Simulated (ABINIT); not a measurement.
# CsI: optical spectrum from first principles

Aim: the dielectric function of CsI, and the optical constants that follow from it.

Main program and level: ABINIT 10.8.3; DFT, PBE, plane waves with norm-conserving potentials (PseudoDojo), scalar-relativistic, independent-particle linear optical response without local fields.

## (1) The starting structure

The structure is cubic, space group Pm-3m (No. 221). The conventional cell has a = 4.567 Å, b = 4.567 Å, c = 4.567 Å, α = 90.00°, β = 90.00°, γ = 90.00°. Nearest to Cs lie 8 I at 3.95 Å. I has 8 Cs at 3.95 Å nearest. Farther neighbours and most contacts between anions are not listed.

## (2) Ground state, bands and velocity matrix elements

First the ground state: is it a metal or has it a gap?

This step: DFT, PBE, plane waves with norm-conserving potentials (PseudoDojo), scalar-relativistic, ground state, bands at fixed density and velocity matrix elements (ABINIT 10.8.3).

The input, run.abi:

```
# ground state, bands on a dense mesh, and the derivatives d/dk of the wave functions
ndtset 3

ngkpt1 5 5 5
shiftk1 0.0 0.0 0.0
tolvrs1 1.0d-12
nband1 12
prtden1 1

iscf2 -2
getden2 1
ngkpt2 8 8 8
shiftk2 0.0 0.0 0.0
kptopt2 1
nband2 48
nbdbuf2 4
tolwfr2 1.0d-14

optdriver3 8
wfk_task3 "wfk_ddk"
prtevk3 1
getwfk3 2
getden3 1
iscf3 -2
ngkpt3 8 8 8
shiftk3 0.0 0.0 0.0
kptopt3 1
nband3 48

nshiftk 1
occopt 3
tsmear 0.001837
ecut 35.0
nstep 80
iomode 3
chksymbreak 0
chkprim 0
chksymtnons 0
acell 3*1.0 Angstrom
rprim
  4.566700000000 0.000000000000 0.000000000000
  0.000000000000 4.566700000000 0.000000000000
  0.000000000000 0.000000000000 4.566700000000
natom 2
ntypat 2
znucl 55 53
typat 1 2
xred
  0.000000000000 0.000000000000 0.000000000000
  0.500000000000 0.500000000000 0.500000000000
pseudos "Cs.upf, I.upf"
```

Started as:

```bash
$ mpirun -n 4 abinit run.abi
```

Numbers of over 12 decimals in the logs are rounded to 6 here.

Output:

```text
DATASET    1 : space group Pm -3 m (#221); Bravais cP (primitive cubic)
 DATASET    2 : space group Pm -3 m (#221); Bravais cP (primitive cubic)
 DATASET    3 : space group Pm -3 m (#221); Bravais cP (primitive cubic)
            ngfft          48      48      48
                         0.06400    0.19200    0.19200    0.06400
                         0.04688    0.04688    0.02344    0.02344    0.04688    0.02344
                         0.02344    0.02344    0.00586    0.01563    0.04688    0.04688
                         0.02344    0.04688    0.09375    0.04688    0.04688    0.04688
                         0.01172    0.01563    0.04688    0.02344    0.04688    0.04688
                         0.01172    0.01563    0.02344    0.01172    0.00195
                         0.04688    0.04688    0.02344    0.02344    0.04688    0.02344
                         0.02344    0.02344    0.00586    0.01563    0.04688    0.04688
                         0.02344    0.04688    0.09375    0.04688    0.04688    0.04688
                         0.01172    0.01563    0.04688    0.02344    0.04688    0.04688
                         0.01172    0.01563    0.02344    0.01172    0.00195
== DATASET  1 ==================================================================
 Real(R)+Recip(G) space primitive vectors, cartesian coordinates (Bohr,Bohr^-1):
 R(1)=  8.6298123  0.0000000  0.0000000  G(1)=  0.1158774  0.0000000  0.0000000
 R(2)=  0.0000000  8.6298123  0.0000000  G(2)=  0.0000000  0.1158774  0.0000000
 R(3)=  0.0000000  0.0000000  8.6298123  G(3)=  0.0000000  0.0000000  0.1158774
 Unit cell volume ucvol=  6.4269371E+02 bohr^3
 Angles (23,13,12)=  9.00000000E+01  9.00000000E+01  9.00000000E+01 degrees
 getcut: wavevector=  0.0000  0.0000  0.0000  ngfft=  48  48  48
     iter   Etot(hartree)      deltaE(h)  residm     vres2
 ETOT  1  -36.414582514877    -3.641E+01 1.708E-02 8.934E+01
 ETOT  2  -36.426501409847    -1.192E-02 5.073E-04 4.090E+00
 ETOT  3  -36.426679664361    -1.783E-04 2.673E-04 3.503E-01
 ETOT  4  -36.426694264580    -1.460E-05 5.135E-04 1.043E-02
 ETOT  5  -36.426694849402    -5.848E-07 1.237E-04 2.521E-04
 ETOT  6  -36.426694880539    -3.114E-08 2.935E-04 9.439E-06
 ETOT  7  -36.426694883644    -3.105E-09 5.370E-05 2.320E-07
 ETOT  8  -36.426694883962    -3.183E-10 1.284E-04 1.071E-08
 ETOT  9  -36.426694883999    -3.628E-11 1.960E-05 1.789E-09
 ETOT 10  -36.426694884003    -4.242E-12 4.990E-05 2.862E-11
 ETOT 11  -36.426694884003    -2.700E-13 6.780E-06 4.357E-11
 ETOT 12  -36.426694884004    -5.329E-13 1.855E-05 2.598E-13
 At SCF step   12       vres2   =  2.60E-13 < tolvrs=  1.00E-12 =>converged.
 Cartesian components of stress tensor (hartree/bohr^3)
  sigma(1 1)= -2.51360526E-05  sigma(3 2)=  0.00000000E+00
  sigma(2 2)= -2.51360526E-05  sigma(3 1)=  0.00000000E+00
  sigma(3 3)= -2.51360526E-05  sigma(2 1)=  0.00000000E+00
 Mean square residual over all n,k,spin=   16.663E-08; max=  18.554E-06
 Fermi (or HOMO) energy (hartree) =   0.10541   Average Vxc (hartree)=  -0.28717
 Eigenvalues (hartree) for nkpt=  10  k points:
 kpt#   1, nband= 12, wtk=  0.00800, kpt=  0.0000  0.0000  0.0000 (reduced coord)
  -0.69849   -0.34106   -0.20963   -0.20963   -0.20963    0.04734    0.04734    0.04734
   0.19323    0.20468    0.20468    0.33664
   2.00000    2.00000    2.00000    2.00000    2.00000    2.00000    2.00000    2.00000
   0.00000    0.00000    0.00000    0.00000
kinetic             :  8.34985958148966E+00
hartree             :  4.04617626408368E+00
xc                  : -1.09036130577452E+01
Ewald energy        : -2.72249608835930E+01
psp_core            :  1.04528057630012E+00
local_psp           : -1.69328160559254E+01
non_local_psp       :  5.19337869138630E+00
internal            : -3.64266948840038E+01
'-kT*entropy'       :  1.25295289562740E-15
total_energy        : -3.64266948840038E+01
total_energy_eV     : -9.91220864153127E+02
 Cartesian components of stress tensor (hartree/bohr^3)
  sigma(1 1)= -2.51360526E-05  sigma(3 2)=  0.00000000E+00
  sigma(2 2)= -2.51360526E-05  sigma(3 1)=  0.00000000E+00
  sigma(3 3)= -2.51360526E-05  sigma(2 1)=  0.00000000E+00
-Cartesian components of stress tensor (GPa)         [Pressure=  7.3953E-01 GPa]
== DATASET  2 ==================================================================
 Real(R)+Recip(G) space primitive vectors, cartesian coordinates (Bohr,Bohr^-1):
 R(1)=  8.6298123  0.0000000  0.0000000  G(1)=  0.1158774  0.0000000  0.0000000
 R(2)=  0.0000000  8.6298123  0.0000000  G(2)=  0.0000000  0.1158774  0.0000000
 R(3)=  0.0000000  0.0000000  8.6298123  G(3)=  0.0000000  0.0000000  0.1158774
 Unit cell volume ucvol=  6.4269371E+02 bohr^3
 Angles (23,13,12)=  9.00000000E+01  9.00000000E+01  9.00000000E+01 degrees
 getcut: wavevector=  0.0000  0.0000  0.0000  ngfft=  48  48  48
 Mean square residual over all n,k,spin=   59.402E-16; max=  99.877E-16
 Eigenvalues (hartree) for nkpt=  35  k points:
 kpt#   1, nband= 48, wtk=  0.00195, kpt=  0.0000  0.0000  0.0000 (reduced coord)
  -0.69849   -0.34106   -0.20963   -0.20963   -0.20963    0.04734    0.04734    0.04734
   0.19323    0.20468    0.20468    0.33664    0.33664    0.33664    0.42722    0.42722
   0.47339    0.47339    0.47339    0.50620    0.50620    0.50620    0.55726    0.55726
   0.55726    0.56295    0.64492    0.64492    0.64492    0.68110    0.70849    0.70849
   0.70849    0.80354    0.80354    0.81649    0.92471    0.92471    0.92471    0.96637
   0.96637    0.98160    1.00260    1.00260    1.00260    1.07436    1.07436    1.07436
== DATASET  3 ==================================================================
            ngfft          48      48      48
                         0.06400    0.19200    0.19200    0.06400
                         0.04688    0.04688    0.02344    0.02344    0.04688    0.02344
                         0.02344    0.02344    0.00586    0.01563    0.04688    0.04688
                         0.02344    0.04688    0.09375    0.04688    0.04688    0.04688
                         0.01172    0.01563    0.04688    0.02344    0.04688    0.04688
                         0.01172    0.01563    0.02344    0.01172    0.00195
                         0.04688    0.04688    0.02344    0.02344    0.04688    0.02344
                         0.02344    0.02344    0.00586    0.01563    0.04688    0.04688
                         0.02344    0.04688    0.09375    0.04688    0.04688    0.04688
                         0.01172    0.01563    0.04688    0.02344    0.04688    0.04688
                         0.01172    0.01563    0.02344    0.01172    0.00195
[shortened to cell, iterations, levels, energies and stress; the echo of variables, forces, comments, warnings and credits are left out]
```

Wall time 97 s (4 MPI ranks of Arm Neoverse V2, shared host); peak memory 0.14 GiB.

Read-outs, printed or worked out from the files:

```
total energy           : -36.43 Ha
gap on the k-mesh      : 3.884 eV
direct gap on the mesh : 3.970 eV
```

There is a gap, 3.88 eV on this mesh (points off the mesh can give less), so no carriers' term is needed.

## (3) Optical response

The spectrum is a sum over vertical transitions between filled and empty bands at the fixed density, so many empty bands are needed.

This step: DFT, PBE, plane waves with norm-conserving potentials (PseudoDojo), scalar-relativistic, independent-particle linear optical response without local fields (ABINIT 10.8.3).

The input, optic.abi:

```
&FILES
 ddkfile_1 = 'runo_DS3_1_EVK.nc',
 ddkfile_2 = 'runo_DS3_2_EVK.nc',
 ddkfile_3 = 'runo_DS3_3_EVK.nc',
 wfkfile = 'runo_DS2_WFK.nc'
/
&PARAMETERS
 broadening = 0.001837,
 domega = 0.0020212,
 maxomega = 0.80849,
 scissor = 0.0,
 tolerance = 0.002,
 nband_sum = 44
/
&COMPUTATIONS
 num_lin_comp = 1,
 lin_comp = 11,
 num_nonlin_comp = 0,
 num_linel_comp = 0,
 num_nonlin2_comp = 0
/
```

Started as:

```bash
$ optic optic.abi
```

Output:

```text

 OPTIC has originally been developed by
 S. Sharma, J. K. Dewhurst and C. Ambrosch-Draxl, Phys. Rev. B 67, 165332 (2003), and
 S. Sharma and C. Ambrosch-Draxl, Physica Scripta T 109 (2004).

 rprimd(bohr)      =   8.62981   0.00000   0.00000
                       0.00000   8.62981   0.00000
                       0.00000   0.00000   8.62981
 natom             =       2
 nkpt,mband        =      35      48
 ecut              =  35.00000 Ha
 newocc: new Fermi energy is       0.119533 , with nelect=     16.000000, Number of bisection calls: 6
 Fermi level: 3.2526  (eV)

 fermie            =   0.11953 Ha   3.25265 eV
 Scissor shift     =   0.00000 Ha
 Tolerance on closeness to singularities     =   0.00200 Ha
 Smearing factor      =   0.00184 Ha
 Will use the antiresonant approximation (meaning that the antiresonant terms are neglected)
 Will not perform the bands decomposition
 linear coeffs to be calculated :
 11
 non-linear coeffs to be calculated :

 electronic part of electro-optic coeffs to be calculated :

 non-linear coeffs (V2) to be calculated :

 linear optic matrix elements will be printed :0
 optic : Call pmat2cart
 No scissor shift to be applied. Returning to main optic routine.
 optic : Call linopt
  linopt            1           1
 calculated the component:           1           1   of dielectric function
  with broadening:         (0.000000,1.83700000000000009E-003)
 and scissors shift:   0.000000
 energy window:   47.402571      eV   1.742012      Ha
 optic : Call nlinopt
 optic : Call linelop
 optic : Call nonlinopt

================================================================================

 Calculation completed.
-
program: optic
version: 10.8.3
start_datetime:
end_datetime:
overall_cpu_time:           0.2
overall_wall_time:           0.2
mpi_procs: 1
omp_threads: 1
...
```

Wall time 0.73 s (1 thread); peak memory 0.05 GiB.

This step gave:

```
electronic dielectric constant ε∞, mean over x, y and z (by symmetry where fewer were run) : 3.725
```

The Im ε, E ∥ x has structure finer than the step of the table below, so its rows give means over 0.5 eV, whole bins alone (the curve runs from 0.0550 to 21.9 eV). Peaks (eV: height): 5.61: 8.46, 5.94: 8.98, 6.32: 6.35, 6.71: 6.02, 7.42: 8.51, 12.32: 3.33, 13.36: 3.43.

Sum at mesh points, not converged in k; values under the direct gap are tails of Lorentzian lines. Im ε, E ∥ x against photon energy; means over each step:

photon energy (eV), Im ε, E ∥ x and a bar:
```
      0.5       0.00 
      1.0       0.01 
      1.5       0.01 
      2.0       0.01 
      2.5       0.02 
      3.0       0.03 
      3.5       0.06 
      4.0       0.28 #
      4.5       1.18 ######
      5.0       2.78 ##############
      5.5       5.96 #############################
      6.0       6.10 ##############################
      6.5       5.43 ###########################
      7.0       4.14 ####################
      7.5       5.83 #############################
      8.0       2.57 #############
      8.5       1.53 ########
      9.0       1.42 #######
      9.5       1.30 ######
     10.0       1.41 #######
     10.5       1.92 #########
     11.0       1.74 #########
     11.5       1.94 ##########
     12.0       2.61 #############
     12.5       2.62 #############
     13.0       2.61 #############
     13.5       2.69 #############
     14.0       2.28 ###########
     14.5       2.46 ############
     15.0       2.03 ##########
     15.5       1.72 ########
     16.0       0.69 ###
     16.5       0.73 ####
     17.0       1.17 ######
     17.5       0.87 ####
     18.0       0.79 ####
     18.5       0.45 ##
     19.0       0.39 ##
     19.5       0.34 ##
     20.0       0.43 ##
     20.5       0.30 #
     21.0       0.21 #
     21.5       0.20 #
```

The reflectivity at normal incidence, E ∥ x has structure finer than the step of the table below, so its rows give means over 0.5 eV, whole bins alone (the curve runs from 0.0550 to 21.9 eV). Peaks (eV: height): 5.61: 33.0, 5.99: 38.9, 7.59: 43.7, 8.14: 41.6, 15.89: 51.5, 17.65: 34.0, 18.20: 41.7.

Sum at mesh points, not converged in k. Table of reflectivity at normal incidence, E ∥ x by photon energy; means over each step:

| photon energy (eV) | reflectivity at normal incidence, E ∥ x (%) |
| --- | --- |
| 0.5 | 10.1 |
| 1.0 | 10.3 |
| 1.5 | 10.6 |
| 2.0 | 11.0 |
| 2.5 | 11.7 |
| 3.0 | 12.6 |
| 3.5 | 14.1 |
| 4.0 | 16.6 |
| 4.5 | 19.0 |
| 5.0 | 23.7 |
| 5.5 | 28.2 |
| 6.0 | 28.4 |
| 6.5 | 27.0 |
| 7.0 | 21.8 |
| 7.5 | 37.5 |
| 8.0 | 35.5 |
| 8.5 | 17.9 |
| 9.0 | 11.8 |
| 9.5 | 7.25 |
| 10.0 | 6.94 |
| 10.5 | 10.4 |
| 11.0 | 9.31 |
| 11.5 | 10.1 |
| 12.0 | 14.4 |
| 12.5 | 16.7 |
| 13.0 | 16.5 |
| 13.5 | 22.5 |
| 14.0 | 18.3 |
| 14.5 | 25.0 |
| 15.0 | 26.5 |
| 15.5 | 37.8 |
| 16.0 | 44.3 |
| 16.5 | 21.5 |
| 17.0 | 17.5 |
| 17.5 | 28.3 |
| 18.0 | 29.2 |
| 18.5 | 33.3 |
| 19.0 | 28.5 |
| 19.5 | 19.5 |
| 20.0 | 16.7 |
| 20.5 | 21.9 |
| 21.0 | 14.5 |
| 21.5 | 10.7 |

The loss function −Im 1/ε at q → 0, E ∥ x has structure finer than the step of the table below, so its rows give means over 0.5 eV, whole bins alone (the curve runs from 0.0550 to 21.9 eV). Peaks (eV: height): 8.52: 0.780, 16.50: 1.59, 19.58: 3.05, 20.07: 2.81, 20.57: 4.12, 21.56: 2.42.

Sum at mesh points, not converged in k; values under the direct gap are tails of Lorentzian lines. Table of loss function −Im 1/ε at q → 0, E ∥ x by energy loss; means over each step:

| energy loss (eV) | loss function −Im 1/ε at q → 0, E ∥ x |
| --- | --- |
| 0.5 | 2.0e-4 |
| 1.0 | 4.1e-4 |
| 1.5 | 6.4e-4 |
| 2.0 | 9.0e-4 |
| 2.5 | 0.00122 |
| 3.0 | 0.00166 |
| 3.5 | 0.00248 |
| 4.0 | 0.00858 |
| 4.5 | 0.0287 |
| 5.0 | 0.0416 |
| 5.5 | 0.0776 |
| 6.0 | 0.142 |
| 6.5 | 0.161 |
| 7.0 | 0.201 |
| 7.5 | 0.156 |
| 8.0 | 0.346 |
| 8.5 | 0.630 |
| 9.0 | 0.627 |
| 9.5 | 0.467 |
| 10.0 | 0.322 |
| 10.5 | 0.346 |
| 11.0 | 0.358 |
| 11.5 | 0.289 |
| 12.0 | 0.280 |
| 12.5 | 0.345 |
| 13.0 | 0.344 |
| 13.5 | 0.377 |
| 14.0 | 0.432 |
| 14.5 | 0.400 |
| 15.0 | 0.468 |
| 15.5 | 0.413 |
| 16.0 | 0.814 |
| 16.5 | 1.33 |
| 17.0 | 0.851 |
| 17.5 | 1.01 |
| 18.0 | 1.07 |
| 18.5 | 1.79 |
| 19.0 | 2.46 |
| 19.5 | 2.79 |
| 20.0 | 2.20 |
| 20.5 | 3.26 |
| 21.0 | 2.74 |
| 21.5 | 1.96 |

From ε follow the optical constants at some laser and lamp lines:

| wavelength (nm) | n | k | R (%) | 1/α |
| --- | --- | --- | --- | --- |
| 1550 | 1.94 | 0.001 | 10.2 | 103 µm |
| 800 | 1.97 | 0.003 | 10.6 | 25 µm |
| 532 | 2.02 | 0.005 | 11.4 | 9.3 µm |
| 450 | 2.07 | 0.006 | 12.1 | 5.7 µm |
| 308 | 2.33 | 0.069 | 16.0 | 357 nm |
| 248 | 2.82 | 0.399 | 23.6 | 49 nm |
| 193 | 2.07 | 1.353 | 26.5 | 11 nm |

Below the direct gap, k and the depth come from the tails of the Lorentzian lines, not from transitions.

Rows near the edge hang on the gap, which this functional as a rule makes too small, and phonon-assisted absorption is left out.

## (4) Outcome

```yaml
electronic_dielectric_constant_eps_infinity_mean_over_x_y_and_z_by_symmetry_where_fewer_were_run_independent_particles: 3.73
```

**Reading.** At this level (PBE, independent particles) CsI has ε∞ = 3.73 and n = 1.94 at 1550 nm. On the mesh the gap is 3.88 eV and the least direct gap 3.97 eV, so on this mesh the band edges lie at different points. Excitons and phonon-assisted transitions are missing, and so are local fields; PBE gaps are as a rule too small, which pulls the onset down and ε∞ up. Spin-orbit coupling is left out although heavy atoms are present. The sum runs over mesh points 0.17 Å⁻¹ apart with no interpolation, so peaks are partly noise of the mesh and static values carry its error. Besides steps told in other documents, this task had 1 run with a known fault of program or setting; those not told in a step above aren't shown.

[Logs are printed without paths, hosts, clocks, repeated set-up lines and the standing remarks that a program may print on its own settings, such as how far it seeks lower states.]

[Hosts, paths, dates, database ids (printed as entryN), source tags and the programs' standing remarks are cut or masked in the printed files.]
